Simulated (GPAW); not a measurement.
# Miller's rule for AlAs: χ⁽²⁾_xyz at a near-infrared pump and the coherence length of second-harmonic generation

## What is wanted

AlAs is the aluminium-rich end of the AlGaAs alloys from which frequency-doubling waveguides are grown. A design for a telecom-band pump needs two numbers: the susceptibility χ⁽²⁾_xyz at the pump, which need not equal its low-frequency value, and the length over which the harmonic builds up before it falls out of step with its source.

The polarisations need some care. In zinc blende, χ⁽²⁾_xyz turns pump fields along y and z into a polarisation along x. A pump travelling along [01̄1] and polarised along [011] has equal y and z components and drives a transverse harmonic along [100] with the full χ⁽²⁾_xyz. A pump travelling along a cube axis produces only a longitudinal polarisation, which does not radiate forward.

## The model

An electron in a slightly lopsided well obeys

ẍ + ω₀²x + ax² = −eE/m

With D(ω) = ω₀² − ω² and damping neglected, the first-order displacement goes as 1/D(ω), and so does χ⁽¹⁾(ω). The term ax² then drives a displacement at 2ω proportional to a/[D(2ω)D(ω)²]. These are the same denominators as in a product of three linear susceptibilities, so

χ⁽²⁾ = Δ χ⁽¹⁾(2ω) χ⁽¹⁾(ω)², with χ⁽¹⁾ = ε − 1

Miller's Δ does not depend on frequency. One oscillator stands here for all interband transitions, and that is the main approximation. AlAs is cubic, so one ε serves all three axes.

The harmonic slips against its source with Δk = (4π/λ)(n_2ω − n_ω). It grows over π/Δk:

l_c = λ / (4|n_2ω − n_ω|)

| quantity | symbol | value | unit | origin |
| --- | --- | --- | --- | --- |
| k-point mesh, second-harmonic calculation | k | 10×10×10 | – | setting of the run |
| k-point mesh, linear response | k' | 11×11×11 | – | setting of the run |
| broadening in the second-harmonic sum | η | 0.05 | eV | setting of the run |
| bands in that sum | N_b | 16 | – | setting of the run |
| origin of the cell | cell | measured (diffraction) | – | structure |
| least direct gap on the mesh | E_g^dir | 2.064 | eV | computed [1] |
| low pump photon energy | E_0 | 0.0500 | eV | computed [2] |
| χ⁽²⁾_xyz there | χ^(2)(E_0) | −73.61 | pm/V | computed [2] |
| pump photon energy | E | 0.7937 | eV | chosen condition |
| ε₁ at 2E₀, without local fields | ε_(2E₀) | 9.856 | – | computed [3] |
| ε₁ at E₀, without local fields | ε_(E₀) | 9.853 | – | computed [3] |
| ε₁ at 2E, without local fields | ε_(2E) | 11.39 | – | computed [3] |
| ε₁ at E, without local fields | ε_(E) | 10.18 | – | computed [3] |

[1] Computed: GPAW 26.7.0, DFT, PBE, plane-wave PAW (GPAW data sets), scalar-relativistic, bands on a dense mesh at fixed density.

[2] Computed: GPAW 26.7.0, DFT, PBE, plane-wave PAW (GPAW data sets), scalar-relativistic, independent-particle second-harmonic generation.

[3] Computed: GPAW 26.7.0, DFT, PBE, plane-wave PAW (GPAW data sets), scalar-relativistic, linear-response TDDFT, optical limit.

Constants: hc = 1239.8 eV nm.

The harmonic photon, at 2E or about 1.6 eV, lies below the least direct gap of the calculation, so the indices may be taken as √ε₁. The value at E₀ is purely electronic. A real photon of that energy lies close to the optical phonons of AlAs, so a measurement there would find something else.

## The working

**Miller's Δ.** The product of linear susceptibilities at low energy is

P₀ = (9.856 − 1) × (9.853 − 1)² = 694.1

and therefore

Δ = −73.61 pm/V / 694.1 = −0.1061 pm/V

**Susceptibility at the pump.** The same product at E = 0.7937 eV is

P = (11.39 − 1) × (10.18 − 1)² = 875.6

which gives

χ⁽²⁾(E) = −0.1061 pm/V × 875.6 = −92.90 pm/V

P/P₀ = 875.6 / 694.1 = 1.261

d = χ⁽²⁾/2 = −46.5 pm/V

The sign is tied to the choice of axes and to which sublattice sits at the origin. The single factor at 2ω rises by about 17 %, and the two pump factors together by just under 8 %.

**Coherence length.** The wavelength and the indices are

λ = 1239.8 eV nm / 0.7937 eV = 1562 nm

n_2ω = √11.39 = 3.375

n_ω = √10.18 = 3.191

so that

l_c = 1562 nm / (4 × 0.1840) = 2.1 µm

| step | symbol | value | unit |
| --- | --- | --- | --- |
| product of the linear susceptibilities at low energy | P_0 | 694.1 | – |
| Miller's Δ | Δ | −0.1061 | pm/V |
| the product at the pump | P | 875.6 | – |
| predicted χ⁽²⁾ at the pump | χ^(2)(E) | −92.90 | pm/V |
| predicted enhancement | P/P_0 | 1.261 | – |
| non-linear coefficient d | d | −46.5 | pm/V |
| pump wavelength | λ | 1562 | nm |
| index at the harmonic | n_2ω | 3.375 | – |
| mean index of the two pump fields | n_ω | 3.191 | – |
| coherence length | l_c | 2.1 | µm |

## Against the sum over states

| quantity | model | reference value | unit | model less reference |
| --- | --- | --- | --- | --- |
| χ⁽²⁾ at the pump, against the sum over states at that frequency | −92.90 | −100.5 (a) | pm/V | +7.6 (+7.6 %) |
| enhancement over the low-frequency value | 1.261 | 1.366 (a) | – | −0.11 (−7.7 %) |

(a) Full calculation, as in [2].

The reference is a computed sum over transitions between the same kind of semilocal bands, but on different k points. Its mesh is shifted off Γ, whereas the mesh behind ε₁ contains Γ, where the least direct gap of 2.064 eV lies. Its low-frequency value was the input for Δ, so the two lines of the table are one test, that of the growth. The rule gives a rise of 26 % where the sum gives 37 %; the modulus at the pump comes out 7.6 % too small.

The single oscillator is one possible cause. By the factor 1/D(2ω), the transitions of lowest energy gain most between low frequency and this pump. If they weigh more in χ⁽²⁾ than in χ⁽¹⁾, the sum will tend to grow faster than the rule allows. How much more they would have to weigh cannot be worked out from the gap of 2.064 eV, because the transition at Γ is not in the second-harmonic sum. The unlike meshes may also account for part of the miss, and these calculations do not separate the two.

The linear response was also broadened more strongly, by 0.2 eV against 0.05 eV. That lowers ε₁ by about half the squared broadening times the curvature of ε₁(E), which is a few hundredths here. The sign is right, but the effect on the growth is below about 1 %. The reference has a weakness of its own: χ⁽²⁾ converges slowly with the k mesh, and the transitions near the gap occupy a small part of the zone around Γ, a point that the shifted mesh leaves out.

## Answer and doubt

On these bands, χ⁽²⁾_xyz grows by a factor of 1.26 by Miller's rule, to a modulus of about 93 pm/V; the sum over states gives 1.366 and 100.5 pm/V. Since ε₁ and χ⁽²⁾ were sampled on different k points, the difference is not a measure of the rule's error alone. The coherence length is 2.1 µm. First-order quasi-phase matching would need a period of 4.2 µm. Cubic AlAs has no birefringence, so l_c is the same for every polarisation and cannot be lengthened by turning the crystal.

For a real layer, the growth factor is the safest of these numbers; the modulus is probably too large and the coherence length too short, for the reason below.

To do better, measure the refractive index of the actual layer at λ and λ/2. This gives l_c directly and replaces the product P at the pump. A measured χ⁽²⁾ at one transparent wavelength, together with the indices that belong to it, would then fix Δ. On the computing side, the need is for bands with a corrected gap and a denser k mesh, the same one for ε₁ and χ⁽²⁾.

## The limiting input

The limit is set by the transition energies, which semilocal bands place too low. In the oscillator model, with χ⁽¹⁾ = K/D and n² = 1 + χ⁽¹⁾,

n_2ω² − n_ω² = 3Kω² / [D(2ω)D(ω)]

l_c = λ(n_2ω + n_ω) D(2ω)D(ω) / (12Kω²)

Well below resonance, l_c therefore goes nearly as ω₀⁴ times the mean index, which itself falls as ω₀ rises. Suppose, as an illustration, that the semilocal bands make χ⁽¹⁾ too large by roughly 20 %, which corresponds to ω₀ being about 10 % too low. Correcting this would lengthen l_c by 30 to 40 %, to nearer 3 µm than 2 µm.

At fixed Δ, χ⁽²⁾ goes as the cube of χ⁽¹⁾, so the same error would weigh more heavily on its modulus than on χ⁽¹⁾. The growth above the low-frequency value goes only as 1/ω₀² and would shrink by about a fifth, from 26 % to roughly 20 %.

Wall times in the study that this comes from, which may hold more runs than are used here (GPAW, PBE, AlAs, 2 atoms, cutoff 500 eV), all on 1 thread of Arm Neoverse V2, shared host:

| run | k-mesh | local-field cutoff | wall time |
| --- | --- | --- | --- |
| SCF | 7×7×7 | – | 3.8 s |
| states at fixed density | 11×11×11 | – | 38 s |
| dielectric function | 11×11×11 | 60 eV | 4.6 s |
| states and momentum matrix elements | 10×10×10 | – | 2.5 min |
| second-harmonic response | 10×10×10 | – | 8.1 s |

Each time is that of one step. Some steps read the files of earlier runs, which need not all be listed here.

[Starting structures of one or more of these runs were taken from the Crystallography Open Database.]
